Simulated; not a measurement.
## Lattice dynamics of ThSiO4 (I4_1/amd)

Aim: the vibrations of ThSiO4 (I4_1/amd), their spectra, and whether the structure is stable.

Method: DFT PBEsol, scalar-relativistic, plane waves, PAW.

Most raw output is cut from this account.

## 1. The starting structure

The structure is tetragonal, space group I4_1/amd (No. 141). Conventional cell: a = 7.148 Å, b = 7.148 Å, c = 6.309 Å, α = 90.00°, β = 90.00°, γ = 90.00°. Nearest to Th lie 8 O at 2.46 to 2.56 Å. Nearest to Si lie 4 O at 1.51 Å. Nearest to O lie 1 Si at 1.51 Å and 2 Th at 2.46 to 2.56 Å. Farther neighbours and most contacts between anions are not listed.

## 2. Coarse relaxation

A rough relaxation comes first, because large forces or stress need no tight tolerances yet.

input.yaml

```yaml
crystal:
  lattice:
    - [-3.574, 3.574, 3.1545]
    - [3.574, -3.574, 3.1545]
    - [3.574, 3.574, -3.1545]
  atoms:
    - { symbol: Th, position: [0.0, 0.0, 0.0] }
    - { symbol: Th, position: [0.75, 0.25, 0.5] }
    - { symbol: Si, position: [0.5, 0.5, 0.0] }
    - { symbol: Si, position: [0.25, 0.75, 0.5] }
    - { symbol: O, position: [0.526, 0.357, 0.169] }
    - { symbol: O, position: [0.107, 0.438, 0.331] }
    - { symbol: O, position: [0.188, 0.357, 0.831] }
    - { symbol: O, position: [0.107, 0.776, 0.669] }
    - { symbol: O, position: [0.224, 0.893, 0.331] }
    - { symbol: O, position: [0.643, 0.474, 0.831] }
    - { symbol: O, position: [0.562, 0.893, 0.669] }
    - { symbol: O, position: [0.643, 0.812, 0.169] }
kpoints:
  mp_grid: { grid: [4, 4, 4] }
hamiltonian:
  xc: pbesol
scf:
  occupations: { method: gaussian, width: 0.1 }
output:
  forces: true
  stress: true
  eigenvalues: true
relax:
  adjacent_minimum: "off"
  f_tol: 0.05
  max_steps: 80
  cell: { stress_tol: 0.5, fix: [volume] }
```

The run is started by

```sh
$ dft run input.yaml --threads 16 --pin off --max-ram 61440MiB --backend cuda --events-out ev --progress --plain --runs-dir out
```

The job ended after 3.6 s (1 × NVIDIA GB200 with 16 threads of Arm Neoverse V2, shared host; peak memory 1.1 GiB).

Step by step:

```
step  energy less that of the first step (eV)  largest force component (eV/Å)  pressure (GPa)  volume (Å³)
   1                                   0.0000                          5.9325           14.80       161.18
   2                                  -2.9752                          2.3515            7.88       161.18
   3                                  -4.0660                          0.8972            1.23       161.18
   4                                  -4.2591                          0.1248           -1.23       161.18
   5                                  -4.2623                          0.0035           -1.10       161.18
   6                                  -4.2624                          0.0036           -1.08       161.18
```

The log counts 1 steps on a newly chosen plane-wave basis, not all of them marked here; energy and pressure can jump at such steps.

Forces are held to the 16 operations that the run works with; a distortion that breaks them can't arise in this run.

```
conventional cell, symmetrised  before  after  change
                         a (Å)   7.148  7.148  -0.0 %
                         b (Å)   7.148  7.148  -0.0 %
                         c (Å)   6.309  6.309  +0.0 %
              volume (Å³/atom)   13.43  13.43  +0.0 %
```

The atoms that moved most (Å, as changes of fractional coordinates times the final cell):

```
atom      dx      dy      dz  length
  O8   0.057   0.000  -0.152   0.162
  O5   0.000   0.057  -0.152   0.162
  O7   0.000  -0.057  -0.152   0.162
  O6  -0.057   0.000  -0.152   0.162
 O10  -0.057   0.000   0.152   0.162
  O9   0.000  -0.057   0.152   0.162
 O11   0.000   0.057   0.152   0.162
 O12   0.057   0.000   0.152   0.162
```

This step gave:

| Item | Value |
| --- | --- |
| pressure | -1.082 GPa |
| gap on the k-mesh | 4.959 eV |
| volume per atom | 13.43 Å³ |
| direct gap on mesh | 5.042 eV |

In this step the volume went from 13.43 to 13.43 Å³/atom.

## 3. Relaxation

The volume is held at the value of the starting cell, while the atoms and the shape relax as far as symmetry allows.

input.yaml

```yaml
crystal:
  lattice:
    - [-3.5738926994, 3.5738926994, 3.1546894208]
    - [3.5738926994, -3.5738926994, 3.1546894208]
    - [3.5738926994, 3.5738926994, -3.1546894208]
  atoms:
    - { symbol: Th, position: [0.0, 0.0, 0.0] }
    - { symbol: Th, position: [0.75, 0.25, 0.5] }
    - { symbol: Si, position: [0.5, 0.5, 0.0] }
    - { symbol: Si, position: [0.25, 0.75, 0.5] }
    - { symbol: O, position: [0.5099207966, 0.3329802164, 0.1769405802] }
    - { symbol: O, position: [0.0829802164, 0.4060396363, 0.3230594198] }
    - { symbol: O, position: [0.1560396363, 0.3329802164, 0.8230594198] }
    - { symbol: O, position: [0.0829802164, 0.7599207966, 0.6769405802] }
    - { symbol: O, position: [0.2400792034, 0.9170197836, 0.3230594198] }
    - { symbol: O, position: [0.6670197836, 0.4900792034, 0.8230594198] }
    - { symbol: O, position: [0.5939603637, 0.9170197836, 0.6769405802] }
    - { symbol: O, position: [0.6670197836, 0.8439603637, 0.1769405802] }
kpoints:
  mp_grid: { grid: [4, 4, 4] }
hamiltonian:
  xc: pbesol
scf:
  occupations: { method: gaussian, width: 0.02 }
output:
  forces: true
  stress: true
  eigenvalues: true
relax:
  adjacent_minimum: "off"
  f_tol: 0.005
  max_steps: 80
  cell: { stress_tol: 0.05, fix: [volume] }
```

Elapsed: 1.8 s, on 1 × NVIDIA GB200 with 16 threads; peak memory 1.1 GiB; 5 s of CPU time.

Little changed from the start: no atom moved by 0.005 Å and no cell edge by 0.1 %.

In this step the volume went from 13.43 to 13.43 Å³/atom.

## 4. Tight relaxation

At the same fixed volume the relaxation is repeated with tight tolerances, on the k mesh and occupations of the phonon run that follows.

input.yaml: that of step 3 with these lines changed.

```diff
@@ -11,4 +11,4 @@
     - { symbol: O, position: [0.5099207966, 0.3329802164, 0.1769405802] }
-    - { symbol: O, position: [0.0829802164, 0.4060396363, 0.3230594198] }
-    - { symbol: O, position: [0.1560396363, 0.3329802164, 0.8230594198] }
+    - { symbol: O, position: [0.0829802164, 0.4060396362, 0.3230594198] }
+    - { symbol: O, position: [0.1560396362, 0.3329802164, 0.8230594198] }
     - { symbol: O, position: [0.0829802164, 0.7599207966, 0.6769405802] }
@@ -23,3 +23,3 @@
 scf:
-  occupations: { method: gaussian, width: 0.02 }
+  occupations: { method: fixed }
 output:
@@ -30,4 +30,4 @@
   adjacent_minimum: "off"
-  f_tol: 0.005
-  max_steps: 80
-  cell: { stress_tol: 0.05, fix: [volume] }
+  f_tol: 0.001
+  max_steps: 60
+  cell: { stress_tol: 0.01, fix: [volume] }
```

It took 3.1 s on 1 × NVIDIA GB200 with 16 threads; peak memory 1.1 GiB; 11 s of CPU time.

Little changed from the start: no atom moved by 0.005 Å and no cell edge by 0.1 %.

This step gave:

* pressure: -1.062 GPa
* gap on the k-mesh: 4.961 eV
* direct gap on mesh: 5.045 eV

The largest force component left is 0.49 meV/Å. The volume is held at 13.43 Å³/atom, so a pressure of -1.06 GPa remains at this level.

## 5. Modes at Γ

The zone centre comes first: it holds the modes that light can see, as far as symmetry allows. The response to a homogeneous field gives the Born charges and the dielectric tensor.

input.yaml

```yaml
crystal:
  lattice:
    - [-3.5741537195, 3.5741537195, 3.1542286643]
    - [3.5741537195, -3.5741537195, 3.1542286643]
    - [3.5741537195, 3.5741537195, -3.1542286643]
  atoms:
    - { symbol: Th, position: [0.0, 0.0, 0.0] }
    - { symbol: Th, position: [0.75, 0.25, 0.5] }
    - { symbol: Si, position: [0.5, 0.5, 0.0] }
    - { symbol: Si, position: [0.25, 0.75, 0.5] }
    - { symbol: O, position: [0.5098085462, 0.3329127885, 0.1768957577] }
    - { symbol: O, position: [0.0829127885, 0.4060170309, 0.3231042423] }
    - { symbol: O, position: [0.1560170309, 0.3329127885, 0.8231042423] }
    - { symbol: O, position: [0.0829127885, 0.7598085462, 0.6768957577] }
    - { symbol: O, position: [0.2401914538, 0.9170872115, 0.3231042423] }
    - { symbol: O, position: [0.6670872115, 0.4901914538, 0.8231042423] }
    - { symbol: O, position: [0.5939829691, 0.9170872115, 0.6768957577] }
    - { symbol: O, position: [0.6670872115, 0.8439829691, 0.1768957577] }
kpoints:
  mp_grid: { grid: [4, 4, 4] }
hamiltonian:
  xc: pbesol
scf:
  occupations: { method: fixed }
output:
  eigenvalues: true
phonons:
  method: dfpt
  dielectric: true
  rigid_motions: translations
```

Run time: 7.1 s. Hardware: 1 × NVIDIA GB200 with 16 threads; peak memory 2.4 GiB; 44 s of CPU time.

Numbers from this step:

* sum-rule residual before enforcement: 5.98e-5 eV/Å²
* miss of the charge sum rule: 6.75e-6 e
* point group: 4/mmm
* highest optical mode at the zone centre (no LO-TO term): 895.4 cm⁻¹
* lowest optical zone-centre mode: 119.4 cm⁻¹
* mean high-frequency dielectric constant: 3.777
* largest Born charge (third of the trace): 5.488 e
* mean static dielectric constant: 13.19
* top of the zone-centre spectrum with the field: 1008 cm⁻¹

Without the LO-TO term. Patterns of degenerate modes are one choice out of their space. The 30 lowest of 36 modes. Modes at Γ, with each element's share of the kinetic energy:

```
mode  frequency (cm⁻¹)  symmetry  Th %  Si %  O %
   1               0.0  acoustic    72     9   20
   2               0.0  acoustic    72     9   20
   3               0.0  acoustic    72     9   20
   4             119.4       B1g    96     2    2
   5             124.6        Eg    74    11   16
   6             124.6        Eg    74    11   16
   7             125.0       B1u     0     0  100
   8             187.7        Eg    21     5   74
   9             187.7        Eg    21     5   74
  10             190.9        Eu    28    16   56
  11             190.9        Eu    28    16   56
  12             205.1       A2g     0     0  100
  13             250.5       B2g     0     0  100
  14             269.5       A2u    26     8   66
  15             276.3        Eg     4    22   74
  16             276.3        Eg     4    22   74
  17             297.8       B1g     4    23   73
  18             302.4        Eu     0     1   99
  19             302.4        Eu     0     1   99
  20             347.8       A1u     0     0  100
  21             417.3       A1g     0     0  100
  22             421.9        Eu     0    33   67
  23             421.9        Eu     0    33   67
  24             487.9        Eg     1    22   76
  25             487.9        Eg     1    22   76
  26             523.4       B2u     0     0  100
  27             537.4       A2u     2    35   63
  28             560.8       B1g     0    31   69
  29             803.4        Eu     0    41   59
  30             803.4        Eu     0    41   59
```

Displacements in mode 4 (119.4 cm⁻¹), the largest set to 1:
```
Th1  0.00  0.00 -1.00
Th2  0.00  0.00  1.00
Si3  0.00  0.00 -0.45
Si4  0.00  0.00  0.45
O5   0.00  0.02 -0.28
O6   0.02  0.00  0.28
O7   0.00 -0.02 -0.28
O8  -0.02  0.00  0.28
O9   0.00 -0.02  0.28
O10  0.02  0.00 -0.28
O11  0.00  0.02  0.28
O12 -0.02  0.00 -0.28
```

Displacements in mode 15 (276.3 cm⁻¹), the largest set to 1:
```
Th1  0.00 -0.10  0.00
Th2  0.00  0.10  0.00
Si3 -0.01 -0.65  0.00
Si4  0.01  0.65  0.00
O5   0.00 -1.00 -0.48
O6   0.02 -0.03 -0.01
O7   0.00 -1.00  0.48
O8   0.02 -0.03  0.01
O9   0.00  1.00  0.48
O10 -0.02  0.03 -0.01
O11  0.00  1.00 -0.48
O12 -0.02  0.03  0.01
```

Optical modes at the zone centre, without and with the macroscopic field of the longitudinal modes; each column is sorted by frequency, so a row need not hold one and the same mode. Modes with and without the field, by row:

```
rank among optical modes  no field (cm⁻¹)  q along (1, 0, 0) (cm⁻¹)  q along (0, 0, 1) (cm⁻¹)
                       1            119.4                     119.4                     119.4
                       2            124.6                     124.6                     124.6
                       3            124.6                     124.6                     124.6
                       4              125                       125                       125
                       5            187.7                     187.7                     187.7
                       6            187.7                     187.7                     187.7
                       7            190.9                     190.9                     190.9
                       8            190.9                     205.1                     190.9
                       9            205.1                     250.5                     205.1
                      10            250.5                     259.4                     250.5
                      11            269.5                     269.5                     276.3
                      12            276.3                     276.3                     276.3
                      13            276.3                     276.3                     297.8
                      14            297.8                     297.8                     302.4
                      15            302.4                     302.4                     302.4
                      16            302.4                     346.5                     347.8
                      17            347.8                     347.8                     389.1
                      18            417.3                     417.3                     417.3
                      19            421.9                     421.9                     421.9
                      20            421.9                     443.7                     421.9
                      21            487.9                     487.9                     487.9
                      22            487.9                     487.9                     487.9
                      23            523.4                     523.4                     523.4
                      24            537.4                     537.4                     560.8
                      25            560.8                     560.8                     571.3
                      26            803.4                     803.4                     803.4
                      27            803.4                     831.2                     803.4
                      28            831.2                     831.2                     831.2
                      29            831.2                     851.7                     831.2
                      30            851.7                     860.3                     851.7
                      31            860.3                     883.5                     860.3
                      32            883.5                     895.4                     895.4
                      33            895.4                     945.5                      1008
```

Born charge (rows field, columns displacement) (e), principal values of the symmetric part by kind of site:

```
atom  atoms with these values    low  middle   high   mean
 Th1                        2   5.37    5.55   5.55   5.49
 Si3                        2   3.13    3.13   4.32   3.53
  O5                        8  -3.37   -2.34  -1.06  -2.25
```

In full for Si3:

```
3.13 0.00 0.00
0.00 3.13 0.00
0.00 0.00 4.32
```

High-frequency dielectric tensor:

```
3.70 0.00 0.00
0.00 3.70 0.00
0.00 0.00 3.93
```

Static dielectric tensor (ions relaxed, fixed cell):

```
13.74  0.00  0.00
 0.00 13.74  0.00
 0.00  0.00 12.08
```

Transverse modes. Infrared lines, with heights relative to the strongest:

```
position (cm⁻¹)  lines merged  relative intensity
            119             1                 0.0
            125             2                 0.0
            188             1                 0.0
            191             1                  35
            205             1                 0.0
            250             1                 0.0
            270             1                  31
            276             1                 0.0
            298             1                 0.0
            302             1                  10
            348             1                 0.0
            417             1                 0.0
            422             1                 7.0
            488             1                 0.0
            523             1                 0.0
            537             1                 8.8
            561             1                 0.0
            803             1                 100
            831             1                 0.0
            852             1                 0.0
            860             1                 0.0
            884             1                  48
            895             1                 0.0
```

Before it was imposed, the acoustic sum rule was missed by 6.0e-5 eV/Å² and the charge sum rule by 6.7e-6 e. Small misses are needed for a sound result but don't prove that mesh and cutoff are converged. The lowest optical mode is real, 119 cm⁻¹.

(Part 1 of 2 ends here.)

[Logs are printed without paths, hosts, clocks, repeated set-up lines and the standing remarks that a program may print on its own settings, such as how far it seeks lower states.]

[Hosts, paths, dates, database ids (printed as entryN), source tags and the programs' standing remarks are cut or masked in the printed files.]
